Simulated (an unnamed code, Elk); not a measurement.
# GeSe (model structure) sheet: optical absorption

Wanted: the polarisability per area and the absorbance of a GeSe (model structure) sheet. The cell was made here by substitution or stacking, whether or not such a phase is known. The cell is first relaxed with the unnamed code.

Calculated with Elk 11.2.3 (patched build); DFT, PBE, all-electron APW+lo, Dirac cores, scalar-relativistic bands, independent-particle optical response without local fields.

## 1. The structure

The cell holds 4 atoms: 2 Se and 2 Ge. Its edges and angles: a = 4.557 Å, b = 3.865 Å, c = 29.484 Å, α = 90.0°, β = 90.0°, γ = 90.0°. All S replaced by Se in a single layer of GeS. Vacuum lies along c. The height across the vacuum is the one that the program set for its solve, not the one typed.

## 2. Relaxation

The structure was built or cut out here, so it is relaxed before any spectrum is computed.

This step: DFT, PBE, plane-wave PAW, default files, scalar-relativistic, relaxation (unnamed code).

input.yaml reads:

```yaml
crystal:
  lattice:
    - [4.55694, 0.0, 0.0]
    - [0.0, 3.86476, 0.0]
    - [0.0, 0.0, 18.6810398]
  atoms:
    - { symbol: Se, position: [0.13, 0.0, 0.44082604] }
    - { symbol: Se, position: [0.63, 0.5, 0.55917396] }
    - { symbol: Ge, position: [0.0, 0.0, 0.57606381] }
    - { symbol: Ge, position: [0.5, 0.5, 0.42393619] }
  periodic: [true, true, false]
kpoints:
  mp_grid: { grid: [5, 6, 1] }
scf:
  occupations: { method: fermi_dirac, width: 0.05 }
hamiltonian:
  xc: pbe
output:
  forces: true
  stress: true
relax:
  f_tol: 0.02
  max_steps: 50
  cell: {}
```

On the command line:

```bash
$ dft run input.yaml --threads 2 --pin off --max-ram 5120MiB --backend cpu --events-out ev --progress --plain --runs-dir out
```

Numbers of over 12 decimals in the logs are rounded to 6 here.

The program printed:

```text
Warning: crystal.periodic: the lattice vector that does not repeat stood 0.000° off the slab's normal, 18.681 Å along it as the deck builds it. The run solves the slab on a vector along the normal, 29.484 Å long, with every atom where it was (on the deck's vector they left 15.84 Å outside them, and the widest stretch free of ions among them is 2.21 Å). A fractional position that the run reports is one of the run's ce [...]
crystal.periodic: the lattice vector that does not repeat stood 0.000° off the slab's normal, 18.681 Å along it as the deck builds it. The run solves the slab on a vector along the normal, 29.484 Å long, with every atom where it was (on the deck's vector they left 15.84 Å outside them, and the widest stretch free of ions among them is 2.21 Å). A fractional position that the run reports is one of the run's cell, which [...]
Engine: dft, aarch64-unknown-linux-gnu
Pseudopotentials: kind: paw
Pseudopotential: Se, paw, valence charge 16, recommended cutoff 420 eV (normal), Se.paw
Pseudopotential: Ge, paw, valence charge 14, recommended cutoff 420 eV (normal), Ge.paw
Functional definition: PBE
  parameter kappa = 0.804
  parameter beta = 0.066725
  exchange = pbe_x(kappa = kappa, mu = beta*pi^2/3)
  correlation = pbe_c(beta = beta)
Crystal: 4 atoms, lattice volume = 519.253 Å³
Basis set: ecut = 420 eV, 10157 PW (Γ), exchange–correlation on 64×54×400 points (8 copies of the dense FFT grid, shifted against one another)
Bands: 36, of which v1, the nominal top of the filled ones, is band 30 counted from 1 (29 counted from 0)
Symmetry: 4 space group operations
Space group: Pmn21 (ITA 31), of the structure as read, at distance tolerance 8.0e-5 Å
k-points: 12 of 30 (time reversal used)
Non-local potential: Se, projectors of the file, l = 0: 2, l = 1: 2, l = 2: 3, l = 3: 1
Non-local potential: Ge, projectors of the file, l = 0: 2, l = 1: 2, l = 2: 3, l = 3: 1
PAW form: soft (Blöchl's): semilocal exchange-correlation on the pseudo side does not see the compensation charge
PAW one-centre angular grid: Se, 590 points (default); XC on 64 Gauss nodes
PAW one-centre angular grid: Ge, 590 points (default); XC on 64 Gauss nodes
Initial density: superposition of atomic densities (neutral atoms: chi_scale 0, normalization atom), corrected by the library's trained network
Initial wavefunctions: pseudopotential atomic-orbital guess
Functional: x = pbe(κ = 0.804, μ = 0.219515), c = pbe(β = 0.066725)
SCF iter   1: F=—  HF=-19528.856686 eV  |F-HF|=—  |Δ(HF+E_count)|=         —  Δρ=8.87e-4  dr2=5.75e-3  ethr=1.77e-3  ⟨swp⟩=9.9  Hψ=2111  notcnv=0
preconditioner: auto → Resta (q_TF=auto, 1.904 Å⁻¹)  ε∞=1.7  [insulator: Δε(μ)=1.286 eV  Ē_g=8.760 eV  σ=0.050 eV  W_gap=1.00  n_scr=60 (ndim 8)  ℏωp=7.3 eV  f_vac=0.775  D(μ)=0.00/eV (n_scr^D=0)  ε∞_Penn≈1.7  vacuum switching on, ρ_ref=5.6e-3 e/Å³]
SCF iter   2: F=—  HF=-19528.854077 eV  |F-HF|=—  |Δ(HF+E_count)|=   2.61e-3  Δρ=4.01e-4  dr2=1.18e-3  ethr=9.59e-6  ⟨swp⟩=3.0  Hψ=931  notcnv=0  defer=15
SCF iter   3: F=—  HF=-19528.854462 eV  |F-HF|=—  |Δ(HF+E_count)|=   3.86e-4  Δρ=1.86e-4  dr2=2.74e-4  ethr=1.97e-6  ⟨swp⟩=3.0  Hψ=783  notcnv=0  defer=15
SCF iter   4: F=—  HF=-19528.854554 eV  |F-HF|=—  |Δ(HF+E_count)|=   9.20e-5  Δρ=5.46e-5  dr2=2.13e-5  ethr=4.57e-7  ⟨swp⟩=2.6  Hψ=706  notcnv=0  defer=15
SCF iter   5: F=—  HF=-19528.854521 eV  |F-HF|=—  |Δ(HF+E_count)|=   3.30e-5  Δρ=1.70e-5  dr2=1.67e-6  ethr=3.55e-8  ⟨swp⟩=2.9  Hψ=754  notcnv=0  defer=15
SCF iter   6: F=—  HF=-19528.854523 eV  |F-HF|=—  |Δ(HF+E_count)|=   1.35e-6  Δρ=5.93e-6  dr2=1.43e-7  ethr=2.78e-9  ⟨swp⟩=2.7  Hψ=697  notcnv=0  defer=15
SCF iter   7: F=-19528.854523 eV  HF=-19528.854523 eV  |F-HF|=2.58e-8  |Δ(HF+E_count)|=   6.68e-7  Δρ=1.06e-6  dr2=5.56e-9  ethr=1.67e-10  ⟨swp⟩=6.0  Hψ=1587  notcnv=0
SCF 1 converged in 7 iterations: F = -19528.854523 eV  dr2 = 5.56e-9
  greatest PAW one-centre occupation: 1.000 electrons in one spin orbital (limit 2), on the Se atom at site 1 (counted from 0), in its partial waves of l = 2
relax step   1: F+E_penalty+E_count = -19528.85452347 eV  Δ(F+E_penalty+E_count) = +0.000e0 eV  max|allowed force component| = 2.813e-1 eV/Å  Δτ_max = 0.0000 Å  P = +0.304 N/m  Ω = 519.253 Å³  fix = [c, alpha, beta]  reactions: c +0.000 N/m  (7 SCF iters, dr2 threshold 1.00e-7 eV, accepted)
Crystal: 4 atoms, lattice volume = 521.266 Å³
Basis set: ecut = 420 eV, 10193 PW (Γ), exchange–correlation on 64×54×400 points (8 copies of the dense FFT grid, shifted against one another)
Initial density: handed on by an earlier stage of this run
Initial wavefunctions: those handed on with the density
iter 1 solved again at ethr=2.45e-5 eV; its pass at ethr=3.10e-3 eV (dr2=1.47e-2 eV) is discarded
SCF iter   1: F=—  HF=-19528.899624 eV  |F-HF|=—  |Δ(HF+E_count)|=         —  Δρ=1.99e-3  dr2=1.34e-2  ethr=2.45e-5  ⟨swp⟩=2.2  Hψ=2152  notcnv=0
preconditioner: auto → Resta (q_TF=auto, 1.903 Å⁻¹)  ε∞=1.7  [insulator: Δε(μ)=1.479 eV  Ē_g=8.826 eV  σ=0.050 eV  W_gap=1.00  n_scr=60 (ndim 8)  ℏωp=7.3 eV  f_vac=0.779  D(μ)=0.00/eV (n_scr^D=0)  ε∞_Penn≈1.7  vacuum switching on, ρ_ref=5.6e-3 e/Å³]
SCF iter   2: F=—  HF=-19528.898739 eV  |F-HF|=—  |Δ(HF+E_count)|=   8.85e-4  Δρ=1.05e-3  dr2=2.94e-3  ethr=2.24e-5  ⟨swp⟩=2.0  Hψ=555  notcnv=0
SCF iter   3: F=—  HF=-19528.899181 eV  |F-HF|=—  |Δ(HF+E_count)|=   4.42e-4  Δρ=2.90e-4  dr2=7.47e-4  ethr=4.90e-6  ⟨swp⟩=2.9  Hψ=600  notcnv=0
SCF iter   4: F=—  HF=-19528.899048 eV  |F-HF|=—  |Δ(HF+E_count)|=   1.33e-4  Δρ=5.55e-5  dr2=1.49e-5  ethr=1.24e-6  ⟨swp⟩=3.8  Hψ=841  notcnv=0
SCF iter   5: F=—  HF=-19528.898978 eV  |F-HF|=—  |Δ(HF+E_count)|=   7.06e-5  Δρ=1.90e-5  dr2=1.74e-6  ethr=2.48e-8  ⟨swp⟩=3.7  Hψ=950  notcnv=0
SCF iter   6: F=-19528.898978 eV  HF=-19528.898978 eV  |F-HF|=1.63e-7  |Δ(HF+E_count)|=   5.59e-7  Δρ=4.41e-6  dr2=7.09e-8  ethr=6.67e-10  ⟨swp⟩=6.2  Hψ=1651  notcnv=0
SCF 2 converged in 6 iterations: F = -19528.898978 eV  dr2 = 7.09e-8
  greatest PAW one-centre occupation: 1.000 electrons in one spin orbital (limit 2), on the Se atom at site 0 (counted from 0), in its partial waves of l = 2
relax step   2: F+E_penalty+E_count = -19528.89897836 eV  Δ(F+E_penalty+E_count) = -4.445e-2 eV  max|allowed force component| = 7.752e-2 eV/Å  Δτ_max = 0.0999 Å  P = +0.188 N/m  Ω = 521.266 Å³  energy of the carried Pulay correction = -4.181e-5 eV  fix = [c, alpha, beta]  reactions: c +0.000 N/m  (6 SCF iters, dr2 threshold 4.00e-7 eV, accepted)
Crystal: 4 atoms, lattice volume = 522.662 Å³
[...]
SCF iter   2: F=—  HF=-19528.907009 eV  |F-HF|=—  |Δ(HF+E_count)|=   1.90e-3  Δρ=1.23e-3  dr2=4.62e-3  ethr=3.66e-5  ⟨swp⟩=2.0  Hψ=522  notcnv=0
SCF iter   3: F=—  HF=-19528.907327 eV  |F-HF|=—  |Δ(HF+E_count)|=   3.17e-4  Δρ=2.73e-4  dr2=8.65e-4  ethr=7.70e-6  ⟨swp⟩=2.8  Hψ=696  notcnv=0
SCF iter   4: F=—  HF=-19528.907168 eV  |F-HF|=—  |Δ(HF+E_count)|=   1.59e-4  Δρ=5.74e-5  dr2=1.19e-5  ethr=1.44e-6  ⟨swp⟩=2.8  Hψ=587  notcnv=0
SCF iter   5: F=—  HF=-19528.907086 eV  |F-HF|=—  |Δ(HF+E_count)|=   8.17e-5  Δρ=2.04e-5  dr2=2.29e-6  ethr=1.99e-8  ⟨swp⟩=3.8  Hψ=988  notcnv=0
SCF iter   6: F=-19528.907086 eV  HF=-19528.907086 eV  |F-HF|=9.11e-8  |Δ(HF+E_count)|=   3.48e-8  Δρ=5.70e-6  dr2=1.42e-7  ethr=6.26e-10  ⟨swp⟩=4.7  Hψ=2064  notcnv=0
SCF 3 converged in 6 iterations: F = -19528.907086 eV  dr2 = 1.42e-7
relax step   3: F+E_penalty+E_count = -19528.90708643 eV  Δ(F+E_penalty+E_count) = -8.108e-3 eV  max|allowed force component| = 7.435e-2 eV/Å  Δτ_max = 0.1098 Å  P = -0.360 N/m  Ω = 522.662 Å³  energy of the carried Pulay correction = -7.074e-5 eV  fix = [c, alpha, beta]  reactions: c +0.000 N/m  (6 SCF iters, dr2 threshold 3.76e-7 eV, accepted)
[...]
relax step   4: F+E_penalty+E_count = -19528.91576559 eV  Δ(F+E_penalty+E_count) = -8.679e-3 eV  max|allowed force component| = 9.137e-2 eV/Å  Δτ_max = 0.0347 Å  P = +0.481 N/m  Ω = 506.281 Å³  energy of the carried Pulay correction = +2.735e-4 eV  fix = [c, alpha, beta]  reactions: c +0.000 N/m  (6 SCF iters, dr2 threshold 4.00e-7 eV, accepted)
[...]
relax step   5: F+E_penalty+E_count = -19528.92028727 eV  Δ(F+E_penalty+E_count) = -4.522e-3 eV  max|allowed force component| = 2.983e-2 eV/Å  Δτ_max = 0.0175 Å  P = +0.177 N/m  Ω = 509.897 Å³  energy of the carried Pulay correction = +1.966e-4 eV  fix = [c, alpha, beta]  reactions: c +0.000 N/m  (4 SCF iters, dr2 threshold 4.00e-7 eV, accepted)
[...]
relax step   6: F+E_penalty+E_count = -19528.92331240 eV  Δ(F+E_penalty+E_count) = -3.025e-3 eV  max|allowed force component| = 1.999e-2 eV/Å  Δτ_max = 0.0267 Å  P = +0.130 N/m  Ω = 505.015 Å³  energy of the carried Pulay correction = +3.006e-4 eV  fix = [c, alpha, beta]  reactions: c +0.000 N/m  (6 SCF iters, dr2 threshold 1.48e-7 eV, accepted)
[...]
relax step   7: F+E_penalty+E_count = -19528.92478560 eV  Δ(F+E_penalty+E_count) = -1.473e-3 eV  max|allowed force component| = 9.970e-4 eV/Å  Δτ_max = 0.0103 Å  P = +0.004 N/m  Ω = 505.717 Å³  energy of the carried Pulay correction = +2.855e-4 eV  fix = [c, alpha, beta]  reactions: c +0.000 N/m  (5 SCF iters, dr2 threshold 1.08e-7 eV, accepted)
[...]
relax step   8: F+E_penalty+E_count = -19528.92495847 eV  Δ(F+E_penalty+E_count) = -1.729e-4 eV  max|allowed force component| = 2.454e-3 eV/Å  Δτ_max = 0.0082 Å  P = +0.023 N/m  Ω = 503.972 Å³  energy of the carried Pulay correction = +3.229e-4 eV  fix = [c, alpha, beta]  reactions: c +0.000 N/m  (8 SCF iters, accepted)
Basis set: ecut = 420 eV, 9877 PW (Γ), exchange–correlation on 60×54×400 points (8 copies of the dense FFT grid, shifted against one another)
Initial wavefunctions: pseudopotential atomic-orbital guess (no wavefunctions were taken with the density)
iter 1 solved again at ethr=2.65e-7 eV; its pass at ethr=3.10e-3 eV (dr2=1.59e-4 eV) is discarded
SCF iter   1: F=—  HF=-19528.908994 eV  |F-HF|=—  |Δ(HF+E_count)|=         —  Δρ=2.81e-4  dr2=9.41e-6  ethr=2.65e-7  ⟨swp⟩=5.4  Hψ=3485  notcnv=0
preconditioner: auto → Resta (q_TF=auto, 1.914 Å⁻¹)  ε∞=1.7  [insulator: Δε(μ)=1.177 eV  Ē_g=8.835 eV  σ=0.050 eV  W_gap=1.00  n_scr=60 (ndim 8)  ℏωp=7.4 eV  f_vac=0.778  D(μ)=0.00/eV (n_scr^D=0)  ε∞_Penn≈1.7  vacuum switching on, ρ_ref=5.7e-3 e/Å³]
SCF iter   2: F=—  HF=-19528.919265 eV  |F-HF|=—  |Δ(HF+E_count)|=   1.03e-2  Δρ=1.41e-4  dr2=2.34e-6  ethr=1.57e-8  ⟨swp⟩=3.7  Hψ=848  notcnv=0  defer=1
SCF iter   3: F=—  HF=-19528.924350 eV  |F-HF|=—  |Δ(HF+E_count)|=   5.09e-3  Δρ=2.05e-5  dr2=3.14e-7  ethr=3.90e-9  ⟨swp⟩=3.1  Hψ=644  notcnv=0  defer=1
SCF iter   4: F=—  HF=-19528.924600 eV  |F-HF|=—  |Δ(HF+E_count)|=   2.50e-4  Δρ=3.18e-6  dr2=1.54e-8  ethr=5.23e-10  ⟨swp⟩=3.5  Hψ=798  notcnv=0  defer=1
SCF iter   5: F=—  HF=-19528.924615 eV  |F-HF|=—  |Δ(HF+E_count)|=   1.49e-5  Δρ=4.79e-7  dr2=9.12e-10  ethr=2.57e-11  ⟨swp⟩=3.1  Hψ=729  notcnv=0  defer=1
SCF iter   6: F=—  HF=-19528.924615 eV  |F-HF|=—  |Δ(HF+E_count)|=   1.88e-7  Δρ=1.81e-7  dr2=1.72e-10  ethr=1.52e-12  ⟨swp⟩=3.0  Hψ=758  notcnv=0  defer=1
SCF iter   7: F=-19528.924615 eV  HF=-19528.924615 eV  |F-HF|=1.87e-8  |Δ(HF+E_count)|=   7.42e-8  Δρ=4.12e-8  dr2=4.77e-12  ethr=1.00e-12  ⟨swp⟩=7.4  Hψ=2580  notcnv=0
SCF 9 converged in 7 iterations: F = -19528.924615 eV  dr2 = 4.77e-12
relax step   9: F+E_penalty+E_count = -19528.92461525 eV  Δ(F+E_penalty+E_count) = +3.432e-4 eV  max|allowed force component| = 2.432e-3 eV/Å  Δτ_max = 0.0000 Å  P = +0.024 N/m  Ω = 503.972 Å³  fix = [c, alpha, beta]  reactions: c +0.000 N/m  stress off target by 2.95e-2 N/m on what of the cell is left free  SCF on the basis re-selected at this cell (its energy is not comparable with the rows above)  (7 SCF iters)
basis re-selected at this cell: Δ(F+E_penalty+E_count) = +3.432e-4 eV, ΔP = +0.001 N/m vs the last step (what re-selecting the basis moved, of the pressure what is left beyond the Pulay correction that the steps carried, after the strain that the cell walked since its last selection, with what the two solves' SCF thresholds leave and, on support functions, any second-order correction that the steps lacked; it is no measure of the basis error at this ecutwfc). The dense FFT grid was sized anew with the basis: this SCF ran on 30×27×200 points, the steps before it on 32×27×200, so part of this shift can come from that change (see relax.cell in the input reference). [rest of the remark cut]
SCF converged after 7 iterations
Free energy (F): -19528.924615 eV
Harris-Foulkes:  -19528.924615 eV  (|F-HF|=1.87e-8)
Internal energy: -19528.924614 eV  (E = F + TS)
E sigma→0 (E₀):  -19528.924615 eV
Entropy (-TS):   -0.000001 eV (-0.000 meV/atom)
Fermi energy:    -3.985583 eV
--- Per-component energies (eV) ---
  E_band       = -1826.194925
  E_kinetic    = 453.679613
  E_local      = -120719.118835  (includes V_loc(G=0)·N_el)
  E_nonlocal   = -363.500758
  E_hartree    = 59647.167973
  E_xc         = -357.878428
  E_vxc        = -322.686717  (∫ρ·V_xc dr)
  E_paw        = -7851.952678  (= ΣΔE_a)
  E_vpaw       = -168.903318  (= ΣTr[D̂ρ^β])
  E_aug_tail   = -0.000608  (compensation charges beyond the density's cutoff)
  E_ewald      = 49662.679106
  E_smearing   = -0.000001  (= −TS)
  E_closure    = 0.000000  (closes the sum)
  Σ components = -19528.924615   (vs F -19528.924615, Δ=0.00e0)
--- Forces (eV/Å), atoms counted from 1 ---
  atom   1  Se    -0.00243161     0.00000000     0.00049702
  atom   2  Se    -0.00243161     0.00000000    -0.00049702
  atom   3  Ge     0.00243170     0.00000000     0.00159977
  atom   4  Ge     0.00243170     0.00000000    -0.00159977
  max |Σ_I F_I| component: 1.86e-7 eV/Å
--- 2D stress c σ (N/m, compression-positive) ---
        0.029506       0.000000       0.000000
        0.000000       0.017664       0.000000
        0.000000       0.000000       0.000000
  P = ½ c Tr σ = 0.0236 N/m
--- Relaxed structure (8 steps of the walk, 8 accepted, 1 SCFs on fresh bases) ---
  F+E_penalty+E_count = -19528.92461525 eV   max|allowed force component| = 2.432e-3 eV/Å   (the final SCF, on the basis selected at the relaxed cell)
  cell:  # Å, volume = 503.9724 Å³
    - [4.303104, 0.0, 0.0]
    - [0.0, 3.972294, 0.0]
    - [0.0, 0.0, 29.483804]
  atoms:
    - { symbol: Se, position: [0.110749, 0, 0.272896] }
    - { symbol: Se, position: [0.610749, 0.5, 0.360707] }
    - { symbol: Ge, position: [0.019251, 0, 0.358067] }
    - { symbol: Ge, position: [0.519251, 0.5, 0.275537] }
```

Wall time 59 s (2 threads of Arm Neoverse V2, shared host); peak memory 0.68 GiB; 1.9 min of CPU time.

With the open boundary the program solves in a cell lengthened to 29.5 Å along the normal; volumes below are of that cell.

The steps of the relaxation:

| step | energy less that of the first step (eV) | largest force component (eV/Å) | volume (Å³) |
| --- | --- | --- | --- |
| 1 | 0.0000 | 0.2813 | 519.25 |
| 2 | -0.0445 | 0.0775 | 521.27 |
| 3 | -0.0526 | 0.0744 | 522.66 |
| 4 | -0.0612 | 0.0914 | 506.28 |
| 5 | -0.0658 | 0.0298 | 509.90 |
| 6 | -0.0688 | 0.0200 | 505.01 |
| 7 | -0.0703 | 0.0010 | 505.72 |
| 8 | -0.0704 | 0.0025 | 503.97 |
| 9* | -0.0701 | 0.0024 | 503.97 |

Relaxation steps marked * repeat the geometry before them on a plane-wave basis chosen anew for their cell, so energy and pressure can jump there.

Forces are held to the 4 operations that the run works with; a distortion that breaks them can't arise in this run.

| cell as run | before | after | change |
| --- | --- | --- | --- |
| a (Å) | 4.557 | 4.303 | -5.6 % |
| b (Å) | 3.865 | 3.972 | +2.8 % |

The atoms that moved most (Å, along periodic axes as changes of fractional coordinates times the final cell, across vacuum about the mean position):

| atom | dx | dy | dz | length |
| --- | --- | --- | --- | --- |
| Ge4 | 0.083 | 0.000 | 0.204 | 0.220 |
| Ge3 | 0.083 | 0.000 | -0.204 | 0.220 |
| Se1 | -0.083 | 0.000 | -0.189 | 0.206 |
| Se2 | -0.083 | 0.000 | 0.189 | 0.206 |

The relaxation ends with a largest force component of 0.0024 eV/Å.

[end of part 1 of 2]

[Machine, clock and banner lines and Python warnings are left out of the logs.]

[Logs are printed without paths, hosts, clocks, repeated set-up lines and the standing remarks that a program may print on its own settings, such as how far it seeks lower states.]

[Hosts, paths, dates, database ids (printed as entryN), source tags and the programs' standing remarks are cut or masked in the printed files.]
